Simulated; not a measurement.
Records of electronic-structure calculations.

### V (Im-3m): coupling and resistivity against added charge

The structure is cubic, space group Im-3m (No. 229). Conventional cell: a = 2.996 Å, b = 2.996 Å, c = 2.996 Å, α = 90.00°, β = 90.00°, γ = 90.00°. Nearest to V lie 8 V at 2.59 Å.

| Quantity | Value |
| --- | --- |
| method | DFT PBE, scalar-relativistic, plane waves, PAW; PAW set soft_1 |
| program | unnamed code |
| settings of one run | cutoff 420 eV, 12×12×12 k-mesh, Methfessel-Paxton occupations, smearing width 0.2 eV, 20×20×20 scattering mesh, 4×4×4 q-mesh, PAW set soft 1 |
| cost | 12 runs, 11 min in all on 8 threads of Intel Xeon 6975P-C (Granite Rapids), shared host (the runs of this entry) |
| notes | In doubt: the program doubts the meshes or the phonons of the coupling sums (in some of the runs), which bears on λ, Tc and transport values. This run has no spin polarisation, although V can carry a moment. The program’s warnings: vibrations at or below zero. The cell is held at the neutral lattice, and the background stands in for dopants, which would also scatter. With -0.2 and -0.2 electrons a cell a mode turns imaginary on these meshes. By the run’s own test, which takes the component that moves most, the resistivity at 300 K moves by 5 % between its two finest scattering meshes, so it is not converged. In the run quoted no mode is imaginary at the wavevectors of the 4×4×4 mesh; another run of the session found or stopped at an imaginary mode. In the plain interpolation 0.99 % of the modes are imaginary. Only scattering by harmonic phonons counts; impurities, grain boundaries and thermal expansion are left out. |
| run | PBE, q 4×4×4, k 12×12×12, scattering 20×20×20 |
| coupling constant λ | 1.62 |
| log mean phonon energy ħω_log | 15.7 meV |
| states at the Fermi level | 0.904 states/eV/spin/cell |
| Drude plasma energy | 8.02 eV |
| Hall coefficient at 300 K | 7.0 × 10⁻¹¹ m³/C |
| change between its two finest scattering meshes | λ 1 %, resistivity at 300 K 5 % |
| time of that run | 76 s |
| -0.15 electrons a cell: N(E_F), λ, ρ(300 K) | 1.07 states/eV a spin, 2.40, 38.7 μΩ cm |
| -0.1 electrons a cell: N(E_F), λ, ρ(300 K) | 1.04 states/eV a spin, 2.15, 34.3 μΩ cm |
| -0.05 electrons a cell: N(E_F), λ, ρ(300 K) | 0.990 states/eV a spin, 1.91, 30.6 μΩ cm |
| +0 electrons a cell: N(E_F), λ, ρ(300 K) | 0.904 states/eV a spin, 1.62, 27.1 μΩ cm |
| +0.05 electrons a cell: N(E_F), λ, ρ(300 K) | 0.835 states/eV a spin, 1.39, 23.9 μΩ cm |
| +0.1 electrons a cell: N(E_F), λ, ρ(300 K) | 0.791 states/eV a spin, 1.23, 21.2 μΩ cm |
| +0.15 electrons a cell: N(E_F), λ, ρ(300 K) | 0.757 states/eV a spin, 1.09, 19.1 μΩ cm |
| +0.2 electrons a cell: N(E_F), λ, ρ(300 K) | 0.715 states/eV a spin, 0.970, 17.3 μΩ cm |

Over the 8 runs that ended, ρ(300 K) of V (Im-3m) spans 17.3 to 38.7 μΩ cm and λ 0.970 to 2.40; the run with 0.15 holes added a cell on a uniform background lies farthest from the median resistivity of 25.5 (+52 %). λ rises and falls with the density of states across the fillings, though the phonons change too.

[Hosts, paths, dates, database ids (printed as entryN), source tags and the programs' standing remarks are cut or masked in the printed files.]
